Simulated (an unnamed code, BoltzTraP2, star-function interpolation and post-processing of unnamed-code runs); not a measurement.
# Density-of-states mass of the warped valence bands and Fermi level in p-type GaAs at 300 K

Junction voltages and contact barriers in p-type GaAs depend on where the Fermi level lies at a given hole density. That position follows from the effective density of states N_v, which must condense three valence bands, one of them strongly direction-dependent, into one number. The band data below are computed. The starting structure of one or more of the runs came from the Crystallography Open Database.

| quantity | symbol | value | unit | origin |
| --- | --- | --- | --- | --- |
| temperature | $T$ | 300 | K | chosen condition |
| hole density | $p$ | 1.00×10¹⁸ | cm⁻³ | chosen condition |
| heavy-hole mass along [100] | $m_{hh}^{100}$ | 0.319 | m₀ | computed [1] |
| heavy-hole mass along [110] | $m_{hh}^{110}$ | 0.582 | m₀ | computed [1] |
| heavy-hole mass along [111] | $m_{hh}^{111}$ | 0.788 | m₀ | computed [1] |
| light-hole mass along [100] | $m_{lh}^{100}$ | 0.0288 | m₀ | computed [1] |
| light-hole mass along [110] | $m_{lh}^{110}$ | 0.0277 | m₀ | computed [1] |
| light-hole mass along [111] | $m_{lh}^{111}$ | 0.0274 | m₀ | computed [1] |
| split-off mass | $m_{so}$ | 0.0983 | m₀ | computed [1] |
| split-off energy | $\Delta$ | 0.338 | eV | computed [1] |
| fundamental gap, direct, from the Γ point to the Γ point (context) | $E_g$ | 0.334 | eV | computed [1] |
| measured gap of the crystal, as context (direct gap E0 at Gamma from PR) | $E_g^{exp}$ | 1.4180 | eV | measured [2] |

[1] Computed: unnamed code, DFT PBEsol, spin-orbit coupling, plane waves, PAW.

[2] Measured: "Evidence of valence band perturbations in GaAsN/GaAs(001): A combined variable-angle spectroscopic ellipsometry and modulated photoreflectance investigation" (2008, arXiv:0805.2212); 300 K; modulated photoreflectance, low-field lineshape fit; semi-insulating GaAs(001) reference substrate.

Constants: $k_B$ = 8.6173×10⁻⁵ eV/K; $h$ = 6.6261×10⁻³⁴ J s; $k_B$ = 1.3806×10⁻²³ J/K; $m_0$ = 9.1094×10⁻³¹ kg.

## Student's solution (contains a mistake)

The heavy holes have the largest mass, so they dominate. With $m_{hh}=0.319\,m_0$,

$$\langle m_{hh}^{3/2}\rangle = 0.319^{3/2} = 0.180\ m_0^{3/2}.$$

The light holes have a tenth of this mass and the split-off band lies far below the edge, so I neglect both. The density-of-states mass is then $0.319\,m_0$, and N_v and the Fermi level follow from it.

## The heavy-hole surface is not a sphere

*Tutor's comments.* Neglecting the two small bands does little harm. The mistake is that the [100] mass has been used for every direction. The table gives 0.582 m₀ along [110] and 0.788 m₀ along [111], and most of the solid angle lies away from the cube axes. A warning was available: an average over directions cannot equal the smallest of three very different values.

## Counting states in a warped band

Measure the hole energy E downward from the band edge and let $E=\hbar^2k^2/2m(\theta,\varphi)$. This assumes a parabolic band in each direction. Counting both spins, the number of states per volume up to E is

$$N(E)=\frac{1}{12\pi^3}\int k^3(\theta,\varphi)\,d\Omega=\frac{1}{3\pi^2}\left(\frac{2E}{\hbar^2}\right)^{3/2}\langle m^{3/2}\rangle .$$

The quantity to average is therefore $m^{3/2}$. Houston's method expands it in the first three cubic harmonics, which its values in three directions determine:

$$\langle f\rangle\approx\frac{10f_{100}+16f_{110}+9f_{111}}{35}.$$

Bands that meet at the edge add their $m^{3/2}$. The split-off band starts Δ lower and, in the Boltzmann tail, carries a factor $e^{-\Delta/k_BT}$. Hence

$$m_{dv}^{3/2}=\langle m_{hh}^{3/2}\rangle+\langle m_{lh}^{3/2}\rangle+m_{so}^{3/2}e^{-\Delta/k_BT},$$

$$N_v=2\left(\frac{2\pi m_0k_BT}{h^2}\right)^{3/2}m_{dv}^{3/2},$$

with $m_{dv}$ in units of m₀ in the last formula. With $\eta=(E_v-\mu)/k_BT$, the hole density is

$$p=N_vF_{1/2}(\eta)\approx N_ve^{\eta}\left(1-\frac{e^{\eta}}{\sqrt8}\right).$$

Inverting this to the same order gives

$$\mu-E_v\approx-k_BT\left[\ln\frac{p}{N_v}+\frac{p}{\sqrt8\,N_v}\right].$$

## From three masses to the Fermi level

The thermal energy is

$$k_BT=8.6173\times10^{-5}\ \text{eV/K}\times300\ \text{K}=0.02585\ \text{eV}.$$

The heavy holes give

$$\langle m_{hh}^{3/2}\rangle=\frac{10(0.319)^{3/2}+16(0.582)^{3/2}+9(0.788)^{3/2}}{35}=0.434\ m_0^{3/2},$$

more than twice the student's value. The light holes give

$$\langle m_{lh}^{3/2}\rangle=\frac{10(0.0288)^{3/2}+16(0.0277)^{3/2}+9(0.0274)^{3/2}}{35}=0.00467\ m_0^{3/2},$$

and the split-off band

$$0.0983^{3/2}\,e^{-0.338/0.02585}=6.46\times10^{-8}\ m_0^{3/2}.$$

The sum is 0.439 m₀^{3/2}, of which the heavy holes supply a share of 0.434/0.439 = 0.99. The density-of-states mass is

$$m_{dv}=0.439^{2/3}\,m_0=0.578\ m_0.$$

With the factor 10⁻⁶ converting m⁻³ to cm⁻³,

$$N_v=0.439\times2\left[\frac{2.371\times10^{-50}}{(6.6261\times10^{-34})^2}\right]^{3/2}\times10^{-6}=1.10\times10^{19}\ \text{cm}^{-3},$$

where the numerator is $2\pi m_0k_BT$ in SI units. At the chosen density $p/N_v=0.09091$, so

$$\mu-E_v=-25.85\ \text{meV}\left[\ln0.09091+\frac{0.09091}{\sqrt8}\right]=61.15\ \text{meV}.$$

The Fermi level lies in the gap, a little over two thermal energies above the valence edge. The student's mass would have put it roughly 20 meV too close to the edge.

| quantity | by hand | reference | unit | hand value less reference |
| --- | --- | --- | --- | --- |
| Fermi level above the valence edge | 61.15 | 65.60 (a) | meV | −4.4 |
| density-of-states mass | 0.578 | 0.645 (a) | m₀ | −0.0670 (−10.4 %) |

(a) Full calculation: star-function interpolation and post-processing of unnamed-code runs, DFT PBEsol, spin-orbit coupling, plane waves, PAW.

## Flattening, angular averaging and the reference

The reference uses the same functional. It interpolates the full bands from a 14 × 14 × 14 mesh onto 90 × 90 × 90 points and sums Fermi–Dirac occupations. Its mass is derived from its Fermi level, so the two rows are one test: since $N_v\propto m^{3/2}$, a mass error shifts the level by $\tfrac32k_BT$ times its logarithm. The estimate is low by 10.4 % in mass, which means the reference has nearly a fifth more $m^{3/2}$.

The angular average errs the other way. Near the edge, the heavy and light energies solve a quadratic equation whose coefficients are cubic invariants of second and fourth degree in **k**. They therefore depend on direction only through $s=(k_x^2k_y^2+k_y^2k_z^2+k_z^2k_x^2)/k^4$, which is 0, 1/4 and 1/3 along the three directions. The three-direction rule averages s correctly, but gives 2/35 for s² where the exact mean is 1/21. A parabola in s through the heavy-hole values of $m^{3/2}$ has a quadratic coefficient of about 6, so the rule overshoots by about 6/105, or 0.06. The true curve steepens faster than the parabola and lies above it between [100] and [110], where most directions fall. The overshoot is then somewhat smaller, roughly a tenth of the mean.

Other differences between estimate and reference must therefore supply nearly 30 % in $m^{3/2}$, and the modest miss owes something to cancellation. One of them is the flattening of the heavy band through its coupling to the split-off band. If $\hbar^2k^2/2m=E(1+\alpha E)$, thermal averaging multiplies $m^{3/2}$ by about $1+\tfrac{15}{4}\alpha k_BT$. Taking the natural scale $\alpha\approx1/\Delta$ in all directions gives about 30 %. The flattening is strongest along [110], however, so its average is probably smaller.

The remainder may come from the reference itself; this is a conjecture. A reciprocal lattice vector in such a crystal is roughly 2 Å⁻¹ long, so the computed points are about 0.14 Å⁻¹ apart, while a heavy hole of energy $\tfrac32k_BT$ sits near 0.08 Å⁻¹. The same interpolation gives the similarly light conduction band about twice its band-edge mass, more than its own non-parabolicity explains. Doubling the light-hole mass would add only about 0.01 m₀^{3/2}, or 2 % of the sum, so the heavy band would have to be affected as well, near the point where the two bands touch.

Agreement with the reference would not validate the masses for the real crystal. The computed gap of 0.334 eV is less than a quarter of the measured 1.418 eV, and the light-hole mass, governed by coupling across this gap, is probably too small by up to a similar factor. Because light holes contribute so little, correcting this would raise the Fermi level by about 2 meV at most. Band tails, gap narrowing and incomplete ionisation of the acceptors are absent from both calculations, so the result applies to a given density of free holes in unchanged bands.

Measured cost of this study's runs, whether or not they are used above (GaAs, 2 atoms), all on 4 threads of Intel Xeon Platinum 8488C (Sapphire Rapids), shared host:

| program | run | level | k-mesh | cutoff | dense mesh | runs | wall time |
| --- | --- | --- | --- | --- | --- | --- | --- |
| unnamed code | relaxation of atoms and states at listed k-points | PBEsol | 8×8×8 | 420 eV | – | 2 | 6.3 to 6.5 s each |
| unnamed code | relaxation of atoms and states at listed k-points | LDA | 8×8×8 | 420 eV | – | 2 | 5.8 to 6.5 s each |
| unnamed code | relaxation of atoms and states at listed k-points | PBE | 8×8×8 | 420 eV | – | 2 | 7.1 to 7.2 s each |
| unnamed code | relaxation of atoms and states at listed k-points | r2SCAN | 6×6×6 | 500 eV | – | 2 | 8 to 8.6 s each |
| unnamed code | SCF | PBEsol, spin-orbit | 12×12×12 | 420 eV | – | 1 | 9.4 s |
| unnamed code | SCF, dense-mesh levels and bands, from a saved state | PBEsol, spin-orbit | 12×12×12 | 420 eV | 14×14×14 | 1 | 19 s |
| unnamed code | SCF and states at listed k-points, from a saved state | PBEsol, spin-orbit | 12×12×12 | 420 eV | – | 1 | 22 s |
| BoltzTraP2 | BoltzTraP2 interpolation and integration | PBEsol, spin-orbit | – | – | 14×14×14 | 1 | 7.6 s |
| unnamed code | relaxation of atoms and states at listed k-points | PBEsol, spin-orbit | 8×8×8 | 420 eV | – | 2 | 25 s each |
